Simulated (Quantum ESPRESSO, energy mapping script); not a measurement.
## NiI2: exchange couplings from total energies

How strongly do the moments of NiI2 couple under PBE+U (6 eV), QE, GBRV? The plan is to run several orders and fit a Heisenberg model.

Main program and level: Quantum ESPRESSO 7.5; PBE with U = 6 eV on Ni d, ortho-atomic projectors; plane waves, U on orthogonalised atomic orbitals unless named otherwise, collinear spin, no spin–orbit coupling.

Most raw output is cut from this account.

The database entry behind the starting cell differs from later determinations by our own check (an axis about 0.9 % short against later determinations), so it need not match the best structure at ambient conditions.

## (1) The starting structure

It takes space group R-3m (No. 166, trigonal). Conventional cell: a = 3.892 Å, b = 3.892 Å, c = 19.634 Å, α = 90.00°, β = 90.00°, γ = 120.00°. Nearest to Ni lie 6 I at 2.78 Å. Nearest to I lie 3 Ni at 2.78 Å. Farther neighbours and most contacts between anions are not listed.

A Hubbard U penalises fractional filling of the shell. It raises the cost of virtual hops to the neighbours, so couplings that rest on such hops usually weaken. These runs use Quantum ESPRESSO.

## (2) A first run with parallel moments

One run in the crystal's own cell, under PBE with U = 4.5 eV on Ni d, ortho-atomic projectors, Quantum ESPRESSO with GBRV potentials, shows which elements keep a moment. Transition or f elements with 0.3 μB or more enter the spin model; moments induced on other atoms do not.

The input, pw.in:

```
&control
  calculation = 'scf'
  prefix = 'pw'
  outdir = './tmp/'
  pseudo_dir = './pseudo/'
  verbosity = 'low'
/
&system
  ibrav = 0
  nat = 3
  ntyp = 2
  ecutwfc = 45
  ecutrho = 360
  nbnd = 26
  occupations = 'smearing'
  smearing = 'fd'
  degauss = 0.00367493
  nspin = 2
  starting_magnetization(1) = 0.1111
/
&electrons
  conv_thr = 7.5e-09
  electron_maxstep = 120
  mixing_beta = 0.3
  mixing_mode = 'plain'
/
ATOMIC_SPECIES
  Ni 58.6934 Ni.upf
  I 126.9045 I.upf
CELL_PARAMETERS angstrom
  1.94600000 1.12352362 6.54466667
  -1.94600000 1.12352362 6.54466667
  0.00000000 -2.24704725 6.54466667
ATOMIC_POSITIONS crystal
  Ni 0.00000000 0.00000000 0.00000000
  I 0.25000000 0.25000000 0.25000000
  I 0.75000000 0.75000000 0.75000000
K_POINTS automatic
  7 7 7 0 0 0
HUBBARD {ortho-atomic}
U Ni-3d 4.5
```

Command:

```
OMP_NUM_THREADS=1 mpirun -n 8 pw.x -nk 8 -in pw.in > pw.out
```

It took 53 s on 8 MPI ranks of AMD EPYC 7B13 (Zen 3), shared host; peak memory 2 GiB; 7 min of CPU time.

Spin moment in the sphere by atom:

```
atom  spin moment in the sphere (μB)
 Ni1                            1.47
  I2                            0.17
  I3                            0.17
```

The run ends ferromagnetic; Ni carries the moments.

## (3) Order 1: parallel, cell A of 6 atoms

The parallel order is the zero of energy for this cell and mesh.

The potential files are GBRV's for PBE; pw.x takes the functional from them.

The input, pw.in:

```
&control
  calculation = 'scf'
  prefix = 'pw'
  outdir = './tmp/'
  pseudo_dir = './pseudo/'
  verbosity = 'low'
/
&system
  ibrav = 0
  nat = 6
  ntyp = 2
  ecutwfc = 45
  ecutrho = 360
  nbnd = 47
  occupations = 'smearing'
  smearing = 'fd'
  degauss = 0.00367493
  nspin = 2
  starting_magnetization(1) = 0.1111
/
&electrons
  conv_thr = 1.5e-08
  electron_maxstep = 120
  mixing_beta = 0.3
  mixing_mode = 'plain'
/
ATOMIC_SPECIES
  Ni 58.6934 Ni.upf
  I 126.9045 I.upf
CELL_PARAMETERS angstrom
  -1.94600000 3.37057087 0.00000000
  -5.83800000 -3.37057087 0.00000000
  1.94600000 1.12352362 6.54466667
ATOMIC_POSITIONS crystal
  Ni 0.50000000 0.50000000 0.00000000
  Ni 0.00000000 0.00000000 0.00000000
  I 0.50000000 0.75000000 0.75000000
  I 0.00000000 0.25000000 0.75000000
  I 0.50000000 0.25000000 0.25000000
  I 0.00000000 0.75000000 0.25000000
K_POINTS automatic
  6 4 4 0 0 0
HUBBARD {ortho-atomic}
U Ni-3d 6
```

Wall time 86 s (8 MPI ranks); peak memory 1.9 GiB.

Spin moment in the sphere by atom:

```
atom  spin moment in the sphere (μB)
 Ni1                            1.55
 Ni2                            1.55
  I3                            0.15
  I4                            0.15
  I5                            0.15
  I6                            0.15
```

The run ends ferromagnetic.

## (4) Order 2: compensated +−, cell A of 6 atoms

This order reverses 4 of the 6 neighbours at 3.89 Å, 4 of the 6 neighbours at 6.74 Å and 4 of the 6 neighbours at 6.92 Å, counted for an average magnetic atom.

Changes to pw.in since step 3:

```diff
@@ -10,6 +10,6 @@
   nat = 6
-  ntyp = 2
+  ntyp = 3
   ecutwfc = 45
   ecutrho = 360
-  nbnd = 47
+  nbnd = 45
   occupations = 'smearing'
@@ -19,2 +19,3 @@
   starting_magnetization(1) = 0.1111
+  starting_magnetization(2) = -0.1111
 /
@@ -27,3 +28,4 @@
 ATOMIC_SPECIES
-  Ni 58.6934 Ni.upf
+  Ni1 58.6934 Ni.upf
+  Ni2 58.6934 Ni.upf
   I 126.9045 I.upf
@@ -34,4 +36,4 @@
 ATOMIC_POSITIONS crystal
-  Ni 0.50000000 0.50000000 0.00000000
-  Ni 0.00000000 0.00000000 0.00000000
+  Ni1 0.50000000 0.50000000 0.00000000
+  Ni2 0.00000000 0.00000000 0.00000000
   I 0.50000000 0.75000000 0.75000000
@@ -43,2 +45,3 @@
 HUBBARD {ortho-atomic}
-U Ni-3d 6
+U Ni1-3d 6
+U Ni2-3d 6
```

The job ended after 85 s (8 MPI ranks; peak memory 1.9 GiB).

Spin moment in the sphere by atom:

```
atom  spin moment in the sphere (μB)
 Ni1                            1.56
 Ni2                           -1.56
  I3                           -0.05
  I4                            0.05
  I5                           -0.05
  I6                            0.05
```

The run ends antiferromagnetic, 7.27 meV a magnetic atom above the parallel order of its cell.

## (5) Run 3 (parallel; cell B, 9 atoms)

A new cell needs its own zero of energy.

The input, pw.in:

```
&control
  calculation = 'scf'
  prefix = 'pw'
  outdir = './tmp/'
  pseudo_dir = './pseudo/'
  verbosity = 'low'
/
&system
  ibrav = 0
  nat = 9
  ntyp = 2
  ecutwfc = 45
  ecutrho = 360
  nbnd = 68
  occupations = 'smearing'
  smearing = 'fd'
  degauss = 0.00367493
  nspin = 2
  starting_magnetization(1) = 0.1111
/
&electrons
  conv_thr = 2.2e-08
  electron_maxstep = 120
  mixing_beta = 0.3
  mixing_mode = 'plain'
/
ATOMIC_SPECIES
  Ni 58.6934 Ni.upf
  I 126.9045 I.upf
CELL_PARAMETERS angstrom
  -5.83800000 -3.37057087 0.00000000
  -5.83800000 3.37057087 0.00000000
  -1.94600000 -1.12352362 -6.54466667
ATOMIC_POSITIONS crystal
  Ni 0.66666667 0.66666667 0.00000000
  Ni 0.33333333 0.33333333 0.00000000
  Ni 0.00000000 0.00000000 0.00000000
  I 0.91666667 0.66666667 0.25000000
  I 0.58333333 0.33333333 0.25000000
  I 0.25000000 0.00000000 0.25000000
  I 0.41666667 0.66666667 0.75000000
  I 0.08333333 0.33333333 0.75000000
  I 0.75000000 0.00000000 0.75000000
K_POINTS automatic
  4 4 4 0 0 0
HUBBARD {ortho-atomic}
U Ni-3d 6
```

Run time: 2.1 min. Hardware: 8 MPI ranks; peak memory 2.7 GiB; 17 min of CPU time.

The run ends ferromagnetic. For each magnetic atom its energy differs from the parallel run of the first cell by -0.88 meV, an error that one common reference would have brought in.

## (6) Uncompensated ++− start in cell B (9 atoms)

This order reverses 4 of the 6 neighbours at 3.89 Å, 0 of the 6 neighbours at 6.74 Å and 2.67 of the 6 neighbours at 6.92 Å, counted for an average magnetic atom.

Changes to pw.in since step 5:

```diff
@@ -10,6 +10,6 @@
   nat = 9
-  ntyp = 2
+  ntyp = 3
   ecutwfc = 45
   ecutrho = 360
-  nbnd = 68
+  nbnd = 66
   occupations = 'smearing'
@@ -19,2 +19,3 @@
   starting_magnetization(1) = 0.1111
+  starting_magnetization(2) = -0.1111
 /
@@ -27,3 +28,4 @@
 ATOMIC_SPECIES
-  Ni 58.6934 Ni.upf
+  Ni1 58.6934 Ni.upf
+  Ni2 58.6934 Ni.upf
   I 126.9045 I.upf
@@ -34,5 +36,5 @@
 ATOMIC_POSITIONS crystal
-  Ni 0.66666667 0.66666667 0.00000000
-  Ni 0.33333333 0.33333333 0.00000000
-  Ni 0.00000000 0.00000000 0.00000000
+  Ni1 0.66666667 0.66666667 0.00000000
+  Ni1 0.33333333 0.33333333 0.00000000
+  Ni2 0.00000000 0.00000000 0.00000000
   I 0.91666667 0.66666667 0.25000000
@@ -46,2 +48,3 @@
 HUBBARD {ortho-atomic}
-U Ni-3d 6
+U Ni1-3d 6
+U Ni2-3d 6
```

Elapsed: 2.6 min, on 8 MPI ranks; peak memory 2.9 GiB; 21 min of CPU time.

The run ends ferrimagnetic, 3.79 meV a magnetic atom below the parallel order of its cell.

## (7) Parallel start in cell C (6 atoms)

The parallel order again, as the reference for this cell.

The input, pw.in:

```
&control
  calculation = 'scf'
  prefix = 'pw'
  outdir = './tmp/'
  pseudo_dir = './pseudo/'
  verbosity = 'low'
/
&system
  ibrav = 0
  nat = 6
  ntyp = 2
  ecutwfc = 45
  ecutrho = 360
  nbnd = 47
  occupations = 'smearing'
  smearing = 'fd'
  degauss = 0.00367493
  nspin = 2
  starting_magnetization(1) = 0.1111
/
&electrons
  conv_thr = 1.5e-08
  electron_maxstep = 120
  mixing_beta = 0.3
  mixing_mode = 'plain'
/
ATOMIC_SPECIES
  Ni 58.6934 Ni.upf
  I 126.9045 I.upf
CELL_PARAMETERS angstrom
  1.94600000 -3.37057087 0.00000000
  3.89200000 0.00000000 0.00000000
  1.94600000 -1.12352362 13.08933333
ATOMIC_POSITIONS crystal
  Ni 0.00000000 0.00000000 0.00000000
  Ni 0.50000000 0.50000000 0.50000000
  I 0.87500000 0.87500000 0.37500000
  I 0.37500000 0.37500000 0.87500000
  I 0.62500000 0.62500000 0.12500000
  I 0.12500000 0.12500000 0.62500000
K_POINTS automatic
  6 6 6 0 0 0
HUBBARD {ortho-atomic}
U Ni-3d 6
```

The job ended after 75 s (8 MPI ranks; peak memory 1.9 GiB; 9.9 min of CPU time).

The run ends ferromagnetic. For each magnetic atom its energy differs from the parallel run of the first cell by 1.71 meV, an error that one common reference would have brought in.

## (8) Order 6: compensated +−, cell C of 6 atoms

This order reverses 0 of the 6 neighbours at 3.89 Å, 0 of the 6 neighbours at 6.74 Å and 6 of the 6 neighbours at 6.92 Å, counted for an average magnetic atom.

Changes to pw.in since step 7:

```diff
@@ -10,6 +10,6 @@
   nat = 6
-  ntyp = 2
+  ntyp = 3
   ecutwfc = 45
   ecutrho = 360
-  nbnd = 47
+  nbnd = 45
   occupations = 'smearing'
@@ -19,2 +19,3 @@
   starting_magnetization(1) = 0.1111
+  starting_magnetization(2) = -0.1111
 /
@@ -27,3 +28,4 @@
 ATOMIC_SPECIES
-  Ni 58.6934 Ni.upf
+  Ni1 58.6934 Ni.upf
+  Ni2 58.6934 Ni.upf
   I 126.9045 I.upf
@@ -34,4 +36,4 @@
 ATOMIC_POSITIONS crystal
-  Ni 0.00000000 0.00000000 0.00000000
-  Ni 0.50000000 0.50000000 0.50000000
+  Ni1 0.00000000 0.00000000 0.00000000
+  Ni2 0.50000000 0.50000000 0.50000000
   I 0.87500000 0.87500000 0.37500000
@@ -43,2 +45,3 @@
 HUBBARD {ortho-atomic}
-U Ni-3d 6
+U Ni1-3d 6
+U Ni2-3d 6
```

Run time: 83 s. Hardware: 8 MPI ranks; peak memory 2 GiB.

The run ends antiferromagnetic, 11.06 meV a magnetic atom below the parallel order of its cell.

## (9) Run 7 (parallel; cell D, 6 atoms)

This run holds the same structure in another cell (b 3.892 → 6.741 Å, c 13.281 → 6.920 Å, α 81.6 → 99.3°, β 81.6 → 106.3°, γ 60.0 → 90.0°).

The input, pw.in:

```
&control
  calculation = 'scf'
  prefix = 'pw'
  outdir = './tmp/'
  pseudo_dir = './pseudo/'
  verbosity = 'low'
/
&system
  ibrav = 0
  nat = 6
  ntyp = 2
  ecutwfc = 45
  ecutrho = 360
  nbnd = 47
  occupations = 'smearing'
  smearing = 'fd'
  degauss = 0.00367493
  nspin = 2
  starting_magnetization(1) = 0.1111
/
&electrons
  conv_thr = 1.5e-08
  electron_maxstep = 120
  mixing_beta = 0.3
  mixing_mode = 'plain'
/
ATOMIC_SPECIES
  Ni 58.6934 Ni.upf
  I 126.9045 I.upf
CELL_PARAMETERS angstrom
  -3.89200000 0.00000000 0.00000000
  0.00000000 6.74114174 0.00000000
  1.94600000 -1.12352362 -6.54466667
ATOMIC_POSITIONS crystal
  Ni 0.00000000 0.00000000 0.00000000
  Ni 0.50000000 0.50000000 0.00000000
  I 0.62500000 0.87500000 0.25000000
  I 0.12500000 0.37500000 0.25000000
  I 0.87500000 0.62500000 0.75000000
  I 0.37500000 0.12500000 0.75000000
K_POINTS automatic
  6 3 6 0 0 0
HUBBARD {ortho-atomic}
U Ni-3d 6
```

It took 77 s on 8 MPI ranks; peak memory 1.9 GiB.

The run ends ferromagnetic. For each magnetic atom its energy differs from the parallel run of the first cell by 0.03 meV, an error that one common reference would have brought in.

## (10) Run 8 (compensated +−; cell D, 6 atoms)

This order reverses 4 of the 6 neighbours at 3.89 Å, 4 of the 6 neighbours at 6.74 Å and 2 of the 6 neighbours at 6.92 Å, counted for an average magnetic atom.

Changes to pw.in since step 9:

```diff
@@ -10,6 +10,6 @@
   nat = 6
-  ntyp = 2
+  ntyp = 3
   ecutwfc = 45
   ecutrho = 360
-  nbnd = 47
+  nbnd = 45
   occupations = 'smearing'
@@ -19,2 +19,3 @@
   starting_magnetization(1) = 0.1111
+  starting_magnetization(2) = -0.1111
 /
@@ -27,3 +28,4 @@
 ATOMIC_SPECIES
-  Ni 58.6934 Ni.upf
+  Ni1 58.6934 Ni.upf
+  Ni2 58.6934 Ni.upf
   I 126.9045 I.upf
@@ -34,4 +36,4 @@
 ATOMIC_POSITIONS crystal
-  Ni 0.00000000 0.00000000 0.00000000
-  Ni 0.50000000 0.50000000 0.00000000
+  Ni1 0.00000000 0.00000000 0.00000000
+  Ni2 0.50000000 0.50000000 0.00000000
   I 0.62500000 0.87500000 0.25000000
@@ -43,2 +45,3 @@
 HUBBARD {ortho-atomic}
-U Ni-3d 6
+U Ni1-3d 6
+U Ni2-3d 6
```

Elapsed: 92 s, on 8 MPI ranks; peak memory 2 GiB.

The run ends antiferromagnetic, 0.02 meV a magnetic atom above the parallel order of its cell.

## (11) Run 9 (parallel; cell E, 9 atoms)

The input, pw.in:

```
&control
  calculation = 'scf'
  prefix = 'pw'
  outdir = './tmp/'
  pseudo_dir = './pseudo/'
  verbosity = 'low'
/
&system
  ibrav = 0
  nat = 9
  ntyp = 2
  ecutwfc = 45
  ecutrho = 360
  nbnd = 68
  occupations = 'smearing'
  smearing = 'fd'
  degauss = 0.00367493
  nspin = 2
  starting_magnetization(1) = 0.1111
/
&electrons
  conv_thr = 2.2e-08
  electron_maxstep = 120
  mixing_beta = 0.3
  mixing_mode = 'plain'
/
ATOMIC_SPECIES
  Ni 58.6934 Ni.upf
  I 126.9045 I.upf
CELL_PARAMETERS angstrom
  1.94600000 -3.37057087 0.00000000
  -3.89200000 0.00000000 0.00000000
  0.00000000 0.00000000 -19.63400000
ATOMIC_POSITIONS crystal
  Ni 0.66666667 0.33333333 0.66666667
  Ni 0.33333333 0.66666667 0.33333333
  Ni 0.00000000 0.00000000 0.00000000
  I 0.66666667 0.33333333 0.41666667
  I 0.33333333 0.66666667 0.08333333
  I 0.00000000 0.00000000 0.75000000
  I 0.66666667 0.33333333 0.91666667
  I 0.33333333 0.66666667 0.58333333
  I 0.00000000 0.00000000 0.25000000
K_POINTS automatic
  6 6 2 0 0 0
HUBBARD {ortho-atomic}
U Ni-3d 6
```

Wall time 2 min (8 MPI ranks); peak memory 2.5 GiB.

The run ends ferromagnetic. For each magnetic atom its energy differs from the parallel run of the first cell by 1.70 meV, an error that one common reference would have brought in.

## (12) Uncompensated ++− start in cell E (9 atoms)

This order reverses 0 of the 6 neighbours at 3.89 Å, 0 of the 6 neighbours at 6.74 Å and 4 of the 6 neighbours at 6.92 Å, counted for an average magnetic atom.

Changes to pw.in since step 11:

```diff
@@ -10,6 +10,6 @@
   nat = 9
-  ntyp = 2
+  ntyp = 3
   ecutwfc = 45
   ecutrho = 360
-  nbnd = 68
+  nbnd = 66
   occupations = 'smearing'
@@ -19,2 +19,3 @@
   starting_magnetization(1) = 0.1111
+  starting_magnetization(2) = -0.1111
 /
@@ -27,3 +28,4 @@
 ATOMIC_SPECIES
-  Ni 58.6934 Ni.upf
+  Ni1 58.6934 Ni.upf
+  Ni2 58.6934 Ni.upf
   I 126.9045 I.upf
@@ -34,5 +36,5 @@
 ATOMIC_POSITIONS crystal
-  Ni 0.66666667 0.33333333 0.66666667
-  Ni 0.33333333 0.66666667 0.33333333
-  Ni 0.00000000 0.00000000 0.00000000
+  Ni1 0.66666667 0.33333333 0.66666667
+  Ni1 0.33333333 0.66666667 0.33333333
+  Ni2 0.00000000 0.00000000 0.00000000
   I 0.66666667 0.33333333 0.41666667
@@ -46,2 +48,3 @@
 HUBBARD {ortho-atomic}
-U Ni-3d 6
+U Ni1-3d 6
+U Ni2-3d 6
```

Run time: 1.8 min. Hardware: 8 MPI ranks; peak memory 2.5 GiB.

The run ends ferrimagnetic, 7.45 meV a magnetic atom below the parallel order of its cell.

## (13) From energies to couplings

Each energy difference is a sum of couplings weighted by the pairs that the order reverses. A few near shells are fitted to the differences by least squares. Energies are those extrapolated to zero occupation width, not the free energies F.

The orders that converged (zero: parallel moments in the same cell):

```
                      order  atoms  energy (meV a magnetic atom)  moments (μB)  moments kept as typed  opposed neighbours at 3.89, 6.74, 6.92 Å
         parallel in cell A      6                          0.00          1.55                    yes                                   0, 0, 0
   compensated +− in cell A      6                          7.27          1.56                    yes                                   4, 4, 4
         parallel in cell B      9                          0.00          1.55                    yes                                   0, 0, 0
uncompensated ++− in cell B      9                         -3.79          1.54                    yes                                4, 0, 2.67
         parallel in cell C      6                          0.00          1.55                    yes                                   0, 0, 0
   compensated +− in cell C      6                        -11.06          1.54                    yes                                   0, 0, 6
         parallel in cell D      6                          0.00          1.55                    yes                                   0, 0, 0
   compensated +− in cell D      6                          0.02          1.55                    yes                                   4, 4, 2
         parallel in cell E      9                          0.00          1.55                    yes                                   0, 0, 0
uncompensated ++− in cell E      9                         -7.45  1.54 to 1.55                    yes                                   0, 0, 4
```

Couplings from the energies, with E = −Σ J e·e over ordered pairs:

```
 pair  distance (Å)  neighbours  J (meV)
Ni–Ni          3.89           6    0.142
Ni–Ni          6.74           6     1.01
Ni–Ni          6.92           6   -0.240
Ni–Ni          7.94           6   -0.684
```

These orders cannot tell some unfitted shells from fitted ones: the value at 3.89 Å holds J(3.89) + J(7.78), the value at 6.74 Å holds J(6.74) − J(7.78) and the value at 6.92 Å holds J(6.92) + 2 J(8.84); other unfitted shells add to the values wholly or in part. No temperature is drawn.

The script's first fit left out a shell that the energies need; these couplings were computed anew from the same energies.

Limits of this fit: the parallel runs differ by 2.6 meV between cells, so mesh or basis is not converged.

## (14) Results

```
lowest order tried                                              : compensated +− in cell C
largest fitted value (a combination of shells), Ni–Ni at 6.74 Å : 1.01 meV
```

What this shows: Of the orders tried, NiI2 prefers the order “compensated +− in cell C” under PBE+U (6 eV), QE, GBRV, with 0 of 6 neighbours at 3.89 Å, 0 of 6 neighbours at 6.74 Å and 6 of 6 neighbours at 6.92 Å opposed. The largest fitted value is 1.0 meV, at 6.74 Å. It is a combination of shells that these orders cannot split, so neither its size nor its sign can be laid on that pair alone. The orders also reverse pairs at 7.78 and 8.84 Å, which are not fitted, so the fitted values hold their part too. The 5 differences hold only 4 independent equations for a pair model, so the fit of 4 couplings has none to spare and its small miss tests the pair form alone. In the fitted orders moments change by up to 0.76 % against the parallel run of the same cell, so their size stays put. With a near shell that the orders cannot separate, no temperature is given. The fit is in doubt: the parallel runs differ by 2.6 meV between cells, so mesh or basis is not converged. The couplings are then rough, the small ones most of all.

[Logs and program files are shortened in this print: banners, set-up blocks, solver, clock and traceback lines can be left out without a mark of their own.]

[Logs are printed without paths, hosts, clocks, repeated set-up lines and the standing remarks that a program may print on its own settings, such as how far it seeks lower states.]

[Hosts, paths, dates, database ids (printed as entryN), source tags and the programs' standing remarks are cut or masked in the printed files.]

[Where a cell is said to come from a database of computed structures, the database is the Materials Project.]
